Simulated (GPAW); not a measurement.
# Core-hole calculation of the O K edge in CaH2O2 (P3m1), part 3 of 4

Wanted: the O K-edge spectrum of CaH2O2 (P3m1), site by site, with its photon-energy scale.

GPAW 26.7.0; X-ray absorption from dipole matrix elements to empty bands, plane-wave PAW LDA.

So far. Step 4 (Spectrum without a core hole, O atom 3): Main maxima below 24 eV (height): 2.8 eV (2.31), 5.7 eV (2.18), 10.2 eV (1.56) and 19.1 eV (0.90). 

**6. Spectrum with FCH, O atom 2**

The holes are 6.7 Å apart. In GPAW the data set carries the hole's charge, so charge=0 means a charged cell and charge=-1 a neutral one. The excited electron is left out and a uniform background balances the charge. After the field has converged, empty bands are computed with the density fixed and the dipole matrix elements are summed.

xas.py

```python
import numpy as np
from ase import Atoms
from ase.parallel import parprint, paropen
from gpaw import GPAW, PW, FermiDirac, Mixer, MixerDif, setup_paths
from gpaw.test import gen
setup_paths.insert(0, '.')
gen('O', name='fch1s', xcname='LDA', corehole=(1, 0, 1), write_xml=True)
from gpaw.mpi import world
world.barrier()

atoms = Atoms('Ca6O12H12',
    cell=[[5.80370391, -3.35077002, 0],
     [-5.80370391, -3.35077002, 0],
     [0, 0, -9.245954]],
    scaled_positions=[[0, 0, 0.512488],
     [0.66666667, 0.33333333, 0.512488],
     [0, 0, 0.012488],
     [0.33333333, 0.66666667, 0.512488],
     [0.66666667, 0.33333333, 0.012488],
     [0.33333333, 0.66666667, 0.012488],
     [0, 0.66666667, 0.896055],
     [0.66666667, 0, 0.896055],
     [0, 0.66666667, 0.396055],
     [0.33333333, 0.33333333, 0.896055],
     [0.66666667, 0, 0.396055],
     [0.33333333, 0.33333333, 0.396055],
     [0.66666667, 0.66666667, 0.602512],
     [0.33333333, 0, 0.602512],
     [0.66666667, 0.66666667, 0.102512],
     [0, 0.33333333, 0.602512],
     [0.33333333, 0, 0.102512],
     [0, 0.33333333, 0.102512],
     [0, 0.66666667, 0.7904345],
     [0.66666667, 0, 0.7904345],
     [0, 0.66666667, 0.2904345],
     [0.33333333, 0.33333333, 0.7904345],
     [0.66666667, 0, 0.2904345],
     [0.33333333, 0.33333333, 0.2904345],
     [0.66666667, 0.66666667, 0.996081],
     [0.33333333, 0, 0.996081],
     [0.66666667, 0.66666667, 0.496081],
     [0, 0.33333333, 0.996081],
     [0.33333333, 0, 0.496081],
     [0, 0.33333333, 0.496081]],
    pbc=True)
atoms.calc = calc = GPAW(legacy_gpaw=True, mode=PW(500), xc='LDA', setups={6: 'fch1s'},
    kpts={'size': (3, 3, 2), 'gamma': True}, occupations=FermiDirac(0.02),
    charge=0, mixer=Mixer(0.1, 5, 50), maxiter=150,
    convergence={'density': 0.0001}, txt='scf.txt')
energy = atoms.get_potential_energy() + calc.get_reference_energy()
ef = calc.get_fermi_level()
out = dict(energy=energy, fermi=ef, forces=atoms.get_forces().tolist())
parprint(f'all-electron energy {energy:.4f} eV, Fermi level {ef:.4f} eV')
ev = np.array([[calc.get_eigenvalues(k, s) for k in range(len(calc.get_ibz_k_points()))] for s in range(calc.get_number_of_spins())])
out['homo'], out['lumo'], out['counts'] = ev[ev < ef].max(), ev[ev > ef].min(), sorted(set((ev < ef).sum((0, 2)).tolist()))
out['filled'] = (ev[:, 0] < ef).sum(1).tolist()

from ase.units import Ha
from gpaw.xas import dipole_matrix_elements
nb = int(calc.get_number_of_electrons() / 2) + 216
top, nb = nb, nb + 8 + nb // 12
nscf = calc.fixed_density(kpts={'size': (4, 4, 3), 'gamma': True}, nbands=nb,
    convergence={'bands': top, 'eigenstates': 1e-5}, maxiter=60, txt='nscf.txt')
cell = atoms.cell.array
ops = [cell.T @ U.T @ np.linalg.inv(cell.T) for U in nscf.wfs.kd.symmetry.op_scc]
filled = [72]  # bands filled in the ground state, by spin
E = np.arange(-6, 34, 0.1)
fwhm = np.interp(E, [4, 25], [0.9, 3.5])
Y, X, zero, highest = 0, 0, 1e9, 1e9
for spin in range(nscf.get_number_of_spins()):
    wfs = nscf.wfs
    A = dipole_matrix_elements(wfs.setups[6])
    eps = np.zeros((wfs.kd.nibzkpts, nb))
    d = np.zeros((3, A.shape[1], wfs.kd.nibzkpts, nb), complex)
    for kpt in wfs.kpt_u:
        if kpt.s == spin and 6 in kpt.P_ani:
            eps[kpt.k] = kpt.eps_n * Ha
            d[:, :, kpt.k] = (kpt.weight * wfs.nspins / 2) ** 0.5 * np.inner(A, kpt.P_ani[6])
    world.sum(eps)
    world.sum(d)
    T = np.einsum('amkn,bmkn->abkn', d, d.conj()).real
    T = sum(np.einsum('ai,ijkn,bj->abkn', R, T, R) for R in ops) / len(ops)
    empty = np.ones_like(eps, bool) & (np.arange(nb) >= filled[spin])
    zero, highest = min(zero, eps[empty].min()), min(highest, eps[:, top - 1].min())
    lines = [(eps, T, empty)] if spin == 0 else lines + [(eps, T, empty)]
for eps, T, empty in lines:
    f = np.einsum('aakn->akn', T).reshape(3, -1)
    x = eps.ravel() - zero
    w = np.interp(x, E, fwhm) / 2.35482
    g = np.exp(-0.5 * ((E[:, None] - x) / w) ** 2) / (w * (2 * np.pi) ** 0.5)
    Y = Y + (f * empty.ravel()) @ g.T
    X = X + (f * ~empty.ravel()) @ g.T
out.update(E=E.round(2).tolist(), xas=Y.tolist(), xes=X.tolist(), zero=zero, valid=highest - zero, nk=len(eps), nb=nb)
for i in range(0, len(E), 10):
    parprint(f'{E[i]:7.2f}', *(f'{v:10.3e}' for v in Y[:, i]))
import json
with paropen('out.json', 'w') as f:
    json.dump(out, f)
```

Launch:

```
OMP_NUM_THREADS=1 mpirun -n 4 gpaw python xas.py
```

Numbers of over 12 decimals in the logs are rounded to 6 here.

The program printed:

```text
Input parameters:
  convergence: {density: 0.0001}
  kpts: {gamma: True,
         size: (3, 3, 2)}
  maxiter: 150
  mixer: {backend: pulay,
          beta: 0.1,
          method: separate,
          nmaxold: 5,
          weight: 50}
  mode: {ecut: 500.0,
         name: pw}
  occupations: {fixmagmom: False,
                name: fermi-dirac,
                width: 0.02}
  setups: {6: fch1s}

Initialize ...

[... PAW data sets ...]

Reference energy: -134728.254721  # eV

Spin-paired calculation

[... convergence settings ...]
Symmetries present (total): 1
  [... symmetry matrices ...]

18 k-points: 3 x 3 x 2 Monkhorst-Pack grid + [0.000000,0.000000,1/4]
10 k-points in the irreducible part of the Brillouin zone
       k-points in crystal coordinates                weights
   0:     0.00000000    0.00000000    0.00000000          1/18
   1:     0.00000000    0.00000000    0.50000000          1/18
   2:     0.00000000    0.33333333    0.00000000          2/18
   3:     0.00000000    0.33333333    0.50000000          2/18
   4:     0.33333333   -0.33333333    0.00000000          2/18
   5:     0.33333333   -0.33333333    0.50000000          2/18
   6:     0.33333333    0.00000000    0.00000000          2/18
   7:     0.33333333    0.00000000    0.50000000          2/18
   8:     0.33333333    0.33333333    0.00000000          2/18
   9:     0.33333333    0.33333333    0.50000000          2/18

Wave functions: Plane wave expansion
  Cutoff energy: 500.000 eV
  Number of coefficients (min, max): 9093, 9154
  Pulay-stress correction: 0.000000 eV/Ang^3 (de/decut=0.000000)
  Using FFTW library
  Wavefunction extrapolation:
    Improved wavefunction reuse through dual PAW basis

Occupation numbers: Fermi-Dirac:
  width: 0.0200  # eV

Eigensolver
   Davidson(niter=2)

Densities:
  Coarse grid: 35*35*48 grid
  Fine grid: 70*70*96 grid
  Total Charge: 1.000000

Density mixing:
  Method: separate
  Backend: pulay
  Linear mixing parameter: 0.1
  old densities: 5
  Width of damping distribution: 1.1
  Damping of long wavelength oscillations: 50

[... Hamiltonian set-up ...]
Number of atoms: 30
Number of atomic orbitals: 90
Number of bands in calculation: 90
Number of valence electrons: 144
Bands to converge: occupied

... initialized

Initializing position-dependent things.

Density initialized from atomic densities
Creating initial wave functions:
  90 bands from LCAO basis set

                   Ca
              O        O
             Ca       Ca
                 O
        H         H         H
        O         OCa       O
              H        H
             Ca       Ca
                 H
                 O
        H         H         H
        O     H   O    H    O

                 H

Atomic positions and initial magnetic moments

Positions:
   0 Ca     0.000000    0.000000   -4.738440    ( 0.0000,  0.0000,  0.0000)
   1 Ca     1.934568   -3.350770   -4.738440    ( 0.0000,  0.0000,  0.0000)
   2 Ca     0.000000    0.000000   -0.115463    ( 0.0000,  0.0000,  0.0000)
   3 Ca    -1.934568   -3.350770   -4.738440    ( 0.0000,  0.0000,  0.0000)
   4 Ca     1.934568   -3.350770   -0.115463    ( 0.0000,  0.0000,  0.0000)
   5 Ca    -1.934568   -3.350770   -0.115463    ( 0.0000,  0.0000,  0.0000)
   6 O     -3.869136   -2.233847   -8.284883    ( 0.0000,  0.0000,  0.0000)
[...]
27 H     -1.934568   -1.116923   -9.209719    ( 0.0000,  0.0000,  0.0000)
  28 H      1.934568   -1.116923   -4.586742    ( 0.0000,  0.0000,  0.0000)
  29 H     -1.934568   -1.116923   -4.586742    ( 0.0000,  0.0000,  0.0000)

Unit cell:
           periodic     x           y           z      points  spacing
  1. axis:    yes    5.803704   -3.350770    0.000000    35     0.1658
  2. axis:    yes   -5.803704   -3.350770    0.000000    35     0.1658
  3. axis:    yes    0.000000    0.000000   -9.245954    48     0.1926

  Lengths:   6.701540   6.701540   9.245954
  Angles:   90.000000  90.000000 120.000000

Effective grid spacing dv^(1/3) = 0.1829

iter:   1  -212.568993
iter:   2  -203.457673   -0.68  -0.88
iter:   3  -193.751602   -0.68  -0.99
iter:   4  -192.741219   -1.27  -1.25
iter:   5  -192.509124   -1.98  -1.46
iter:   6  -192.401455   -2.65  -1.89
iter:   7  -192.372879   -2.96  -2.33
iter:   8  -192.384216c  -3.18  -2.50
iter:   9  -192.372832c  -3.03  -2.48
iter:  10  -192.366484c  -3.96  -2.67
iter:  11  -192.367649c  -4.14  -3.14
iter:  12  -192.366469c  -4.81  -3.12
iter:  13  -192.366415c  -5.32  -3.67
iter:  14  -192.366417c  -6.01  -3.94
iter:  15  -192.366412c  -6.94  -3.98
iter:  16  -192.366411c  -7.34  -4.23c
iter:  17  -192.366410c  -8.01c -4.46c

Converged after 17 iterations.

Dipole moment: (-0.417660, -0.241151, 13.189563) |e|*Ang

Energy contributions relative to reference atoms: (reference = -134728.254721)

Kinetic:       +117.394286
Potential:     -130.407900
External:        +0.000000
XC:            -176.038609
Entropy (-ST):   -0.000000
Local:           -3.314187
SIC:             +0.000000
--------------------------
Free energy:   -192.366410
Extrapolated:  -192.366410

Showing only first 2 kpts
 Kpt  Band  Eigenvalues  Occupancy
  0    70      0.90523    2.00000
  0    71      0.90546    2.00000
  0    72      3.46921    0.00000
  0    73      5.59872    0.00000

  1    70      0.89317    2.00000
  1    71      0.89340    2.00000
  1    72      3.81734    0.00000
[...]
Fermi level: 1.40312

Gap: 2.564 eV
Transition (v -> c):
  (s=0, k=0, n=71, [0.00, 0.00, 0.00]) -> (s=0, k=0, n=72, [0.00, 0.00, 0.00])
No difference between direct/indirect transitions

Forces in eV/Ang:
  0 Ca   -0.10776   -0.06224    0.35719
  1 Ca   -0.00000    0.12442    0.35718
  2 Ca   -1.13230   -0.65379   -0.88563
  3 Ca    0.10776   -0.06224    0.35719
  4 Ca   -0.00000    1.30743   -0.88518
  5 Ca    1.13230   -0.65378   -0.88565
  6 O     0.00129    0.00114    0.97770
[...]
27 H     0.38170    0.22039    0.35319
 28 H    -0.00000    0.08973    0.37500
 29 H    -0.07769   -0.04484    0.37500
Scalar-relativistic atomic LDA calculation for O (Oxygen, Z=8)
Core hole in 1s state (1s occupation: 1.0)
300 radial gridpoints.
|------------------------------------------------|
|------------------------------------------------|
[... the atom generator's iteration count ...]

Energy contributions:
-------------------------
Kinetic:      +54.046737
XC:            -5.876031
Potential:   -102.458324
-------------------------
Total:        -54.287618

state      eigenvalue         ekin         rmax
-----------------------------------------------
1s^1.0 :   -21.731873    30.611423        0.127
2s^2.0 :    -1.594915     4.066245        0.801
2p^4.0 :    -1.067100     3.825706        0.682
-----------------------------------------------
(units: Bohr and Hartree)

Generating PAW setup
Kinetic energy of the core from tauc = 30.636371
Cutoffs:
rc(s)=1.300
rc(p)=1.130
rc(d)=1.170
rc(vbar)=1.300
rc(comp)=1.260
rc(nct)=1.300

Kinetic energy of the core states: 30.611423
Charge: 1.0
Core electrons: 1.0
Valence electrons: 6.0
Pseudo-core charge: 0.000198
Shape function alpha=6.299
Pseudo-electron charge 5.280306
state    eigenvalue         norm
--------------------------------
2s(2) :    -1.594915     1.065643
*s    :    -0.594915
2p(4) :    -1.067100     0.787205
*p    :    -0.067100
*d    :     0.000000
--------------------------------

Diagonalizing with gridspacing h=0.050

state   all-electron     PAW
-------------------------------
2s:      -1.594915    -1.596334
2p:      -1.067100    -1.073375
*d:                   -0.060686
*f:                   -0.013559
-------------------------------
all-electron energy -134920.6211 eV, Fermi level 1.4031 eV
[...]
31.00  5.228e-05  5.228e-05  5.306e-05
  32.00  4.477e-05  4.477e-05  6.515e-05
  33.00  4.019e-05  4.020e-05  7.287e-05
```

Run time: 13 min. Hardware: 4 MPI ranks of Arm Neoverse V2, shared host; peak memory 0.95 GiB; 52 min of CPU time.

The O K spectrum, O atom 2, full core hole (charged cell) (energy from the lowest empty level; intensity scaled to a mean of 1 over the first 20 eV; polarised curves are means over the symmetry-equivalent atoms):

| E (eV) | isotropic | ε ⊥ c | ε ∥ c |
| --- | --- | --- | --- |
| -2.0 | 0.00 | 0.00 | 0.00 |
| -1.5 | 0.00 | 0.00 | 0.00 |
| -1.0 | 0.00 | 0.00 | 0.00 |
| -0.5 | 0.02 | 0.00 | 0.07 |
| 0.0 | 0.24 | 0.02 | 0.70 |
| 0.5 | 0.90 | 0.05 | 2.61 |
| 1.0 | 1.18 | 0.14 | 3.26 |
| 1.5 | 1.18 | 0.76 | 2.03 |
| 2.0 | 1.84 | 1.72 | 2.10 |
| 2.5 | 1.74 | 1.70 | 1.82 |
| 3.0 | 1.24 | 0.85 | 2.02 |
| 3.5 | 1.36 | 0.67 | 2.75 |
| 4.0 | 1.55 | 0.87 | 2.91 |
| 4.5 | 1.96 | 1.69 | 2.48 |
| 5.0 | 2.08 | 2.14 | 1.96 |
| 5.5 | 1.59 | 1.43 | 1.91 |
| 6.0 | 1.14 | 0.82 | 1.79 |
| 6.5 | 0.84 | 0.56 | 1.41 |
| 7.0 | 0.69 | 0.45 | 1.18 |
| 7.5 | 0.69 | 0.47 | 1.13 |
| 8.0 | 0.72 | 0.56 | 1.06 |
| 8.5 | 0.75 | 0.58 | 1.10 |
| 9.0 | 0.79 | 0.59 | 1.20 |
| 9.5 | 0.86 | 0.68 | 1.23 |
| 10.0 | 0.97 | 0.83 | 1.24 |
| 10.5 | 1.04 | 0.95 | 1.22 |
| 11.0 | 1.00 | 0.94 | 1.13 |
| 11.5 | 0.88 | 0.83 | 0.98 |
| 12.0 | 0.74 | 0.71 | 0.81 |
| 12.5 | 0.63 | 0.62 | 0.65 |
| 13.0 | 0.55 | 0.57 | 0.50 |
| 13.5 | 0.51 | 0.56 | 0.41 |
| 14.0 | 0.54 | 0.60 | 0.41 |
| 14.5 | 0.60 | 0.67 | 0.48 |
| 15.0 | 0.70 | 0.75 | 0.59 |
| 15.5 | 0.79 | 0.83 | 0.73 |
| 16.0 | 0.87 | 0.87 | 0.86 |
| 16.5 | 0.92 | 0.89 | 0.98 |
| 17.0 | 0.95 | 0.88 | 1.08 |
| 17.5 | 0.97 | 0.88 | 1.14 |
| 18.0 | 0.96 | 0.86 | 1.16 |
| 18.5 | 0.93 | 0.84 | 1.12 |
| 19.0 | 0.88 | 0.79 | 1.04 |
| 19.5 | 0.82 | 0.75 | 0.94 |
| 20.0 | 0.77 | 0.73 | 0.85 |
| 20.5 | 0.75 | 0.73 | 0.78 |
| 21.0 | 0.74 | 0.75 | 0.73 |
| 21.5 | 0.74 | 0.77 | 0.68 |
| 22.0 | 0.73 | 0.77 | 0.65 |
| 22.5 | 0.70 | 0.75 | 0.61 |
| 23.0 | 0.67 | 0.71 | 0.58 |
| 23.5 | 0.63 | 0.67 | 0.55 |
| 24.0 | 0.61 | 0.64 | 0.54 |
| 24.5 | 0.60 | 0.63 | 0.53 |
| 25.0 | 0.61 | 0.65 | 0.54 |
| 25.5 | 0.64 | 0.67 | 0.56 |
| 26.0 | 0.67 | 0.71 | 0.59 |
| 26.5 | 0.70 | 0.75 | 0.60 |
| 27.0 | 0.73 | 0.78 | 0.61 |
| 27.5 | 0.75 | 0.82 | 0.60 |
| 28.0 | 0.76 | 0.85 | 0.59 |
| 28.5 | 0.77 | 0.87 | 0.58 |
| 29.0 | 0.78 | 0.88 | 0.57 |
| 29.5 | 0.77 | 0.87 | 0.58 |
| 30.0 | 0.76 | 0.84 | 0.61 |
| 30.5 | 0.75 | 0.79 | 0.67 |
| 31.0 | 0.74 | 0.73 | 0.74 |
| 31.5 | 0.73 | 0.68 | 0.83 |

Main maxima below 24 eV (height): 0.9 eV (1.21), 2.2 eV (1.92), 4.8 eV (2.12), 10.6 eV (1.04) and 17.7 eV (0.97). 

The hole costs E(hole) − E(ground) = 531.99 eV, and the lowest empty level of the hole cell on the spectrum's mesh lies at 3.47 eV, which puts the zero at 535.46 eV. One term is added: -8.83 eV, since the hole is spin-paired here and a spin-polarised one costs that much less in the free atom (computed apart). The photon energy is then 526.63 eV. The functional and the charged cell's background leave an error in such absolute values: in the free atom LDA prices this hole 4.1 eV below PBE (computed apart), and PBE is itself good to a few eV.

**7. Spectrum with FCH, O atom 3**

The holes are 6.7 Å apart. The excited electron is left out and a uniform background balances the charge. After the field has converged, empty bands are computed with the density fixed and the dipole matrix elements are summed.

Edit xas.py of step 6 so:

```diff
@@ -45,3 +45,3 @@
     pbc=True)
-atoms.calc = calc = GPAW(legacy_gpaw=True, mode=PW(500), xc='LDA', setups={6: 'fch1s'},
+atoms.calc = calc = GPAW(legacy_gpaw=True, mode=PW(500), xc='LDA', setups={12: 'fch1s'},
     kpts={'size': (3, 3, 2), 'gamma': True}, occupations=FermiDirac(0.02),
@@ -71,3 +71,3 @@
     wfs = nscf.wfs
-    A = dipole_matrix_elements(wfs.setups[6])
+    A = dipole_matrix_elements(wfs.setups[12])
     eps = np.zeros((wfs.kd.nibzkpts, nb))
@@ -75,5 +75,5 @@
     for kpt in wfs.kpt_u:
-        if kpt.s == spin and 6 in kpt.P_ani:
+        if kpt.s == spin and 12 in kpt.P_ani:
             eps[kpt.k] = kpt.eps_n * Ha
-            d[:, :, kpt.k] = (kpt.weight * wfs.nspins / 2) ** 0.5 * np.inner(A, kpt.P_ani[6])
+            d[:, :, kpt.k] = (kpt.weight * wfs.nspins / 2) ** 0.5 * np.inner(A, kpt.P_ani[12])
     world.sum(eps)
```

The program printed:

```text
Input parameters:
  convergence: {density: 0.0001}
  kpts: {gamma: True,
         size: (3, 3, 2)}
  maxiter: 150
  mixer: {backend: pulay,
          beta: 0.1,
          method: separate,
          nmaxold: 5,
          weight: 50}
  mode: {ecut: 500.0,
         name: pw}
  occupations: {fixmagmom: False,
                name: fermi-dirac,
                width: 0.02}
  setups: {12: fch1s}

Initialize ...

[...]
*p    :    -0.067100
*d    :     0.000000
--------------------------------

Diagonalizing with gridspacing h=0.050

state   all-electron     PAW
-------------------------------
2s:      -1.594915    -1.596334
2p:      -1.067100    -1.073375
*d:                   -0.060686
*f:                   -0.013559
-------------------------------
all-electron energy -134920.4330 eV, Fermi level 1.6508 eV
[...]
32.00  4.958e-05  4.958e-05  4.352e-05
  33.00  4.955e-05  4.955e-05  5.146e-05
[key lines of the parts left out:]
Converged after 18 iterations.
Dipole moment: (-0.000000, -0.409703, 14.069597) |e|*Ang
Free energy:   -192.178234
Fermi level: 1.65082
```

Elapsed: 9.5 min, on 4 MPI ranks; peak memory 0.87 GiB.

The O K spectrum, O atom 3, full core hole (charged cell) (energy from the lowest empty level; intensity scaled to a mean of 1 over the first 20 eV; polarised curves are means over the symmetry-equivalent atoms):

| E (eV) | isotropic | ε ⊥ c | ε ∥ c |
| --- | --- | --- | --- |
| -2.0 | 0.00 | 0.00 | 0.00 |
| -1.0 | 0.00 | 0.00 | 0.00 |
| 0.0 | 0.77 | 0.02 | 2.29 |
| 1.0 | 2.59 | 0.06 | 7.64 |
| 2.0 | 1.48 | 1.43 | 1.59 |
| 3.0 | 0.56 | 0.59 | 0.50 |
| 4.0 | 1.18 | 1.53 | 0.48 |
| 5.0 | 1.88 | 2.26 | 1.13 |
| 6.0 | 0.60 | 0.56 | 0.67 |
| 7.0 | 0.81 | 0.85 | 0.74 |
| 8.0 | 1.10 | 0.97 | 1.35 |
| 9.0 | 1.19 | 0.78 | 1.99 |
| 10.0 | 1.16 | 0.91 | 1.68 |
| 11.0 | 0.91 | 0.97 | 0.78 |
| 12.0 | 0.66 | 0.72 | 0.53 |
| 13.0 | 0.50 | 0.48 | 0.54 |
| 14.0 | 0.44 | 0.43 | 0.46 |
| 15.0 | 0.51 | 0.52 | 0.48 |
| 16.0 | 0.61 | 0.61 | 0.60 |
| 17.0 | 0.74 | 0.70 | 0.82 |
| 18.0 | 0.88 | 0.78 | 1.08 |
| 19.0 | 0.92 | 0.81 | 1.15 |
| 20.0 | 0.85 | 0.79 | 0.98 |
| 21.0 | 0.79 | 0.78 | 0.81 |
| 22.0 | 0.77 | 0.75 | 0.82 |
| 23.0 | 0.75 | 0.70 | 0.86 |
| 24.0 | 0.72 | 0.67 | 0.81 |
| 25.0 | 0.72 | 0.71 | 0.73 |
| 26.0 | 0.77 | 0.82 | 0.68 |
| 27.0 | 0.83 | 0.93 | 0.64 |
| 28.0 | 0.87 | 1.00 | 0.61 |
| 29.0 | 0.84 | 0.98 | 0.56 |
| 30.0 | 0.77 | 0.89 | 0.53 |
| 31.0 | 0.69 | 0.77 | 0.54 |

Main maxima below 24 eV (height): 0.7 eV (2.92), 4.6 eV (2.38), 9.4 eV (1.20) and 18.8 eV (0.93). 

The hole costs E(hole) − E(ground) = 532.18 eV, and the lowest empty level of the hole cell on the spectrum's mesh lies at 3.53 eV, which puts the zero at 535.71 eV. With the free-atom term of -8.83 eV for this edge, the photon energy is 526.88 eV.

[end of part 3 of 4]

[Banner, clock and machine lines of the logs are left out without a mark of their own.]

[Logs are printed without paths, hosts, clocks, repeated set-up lines and the standing remarks that a program may print on its own settings, such as how far it seeks lower states.]

[Hosts, paths, dates, database ids (printed as entryN), source tags and the programs' standing remarks are cut or masked in the printed files.]

[Lists of maxima count a maximum above −3 eV only where it reaches 4 % of the highest in the window and stands out from its surroundings by 2 % of it (1.5 % where it reaches 55 %); shoulders and weaker maxima are passed over, and of the rest the first, up to two pre-edge ones and the few strongest are named.]
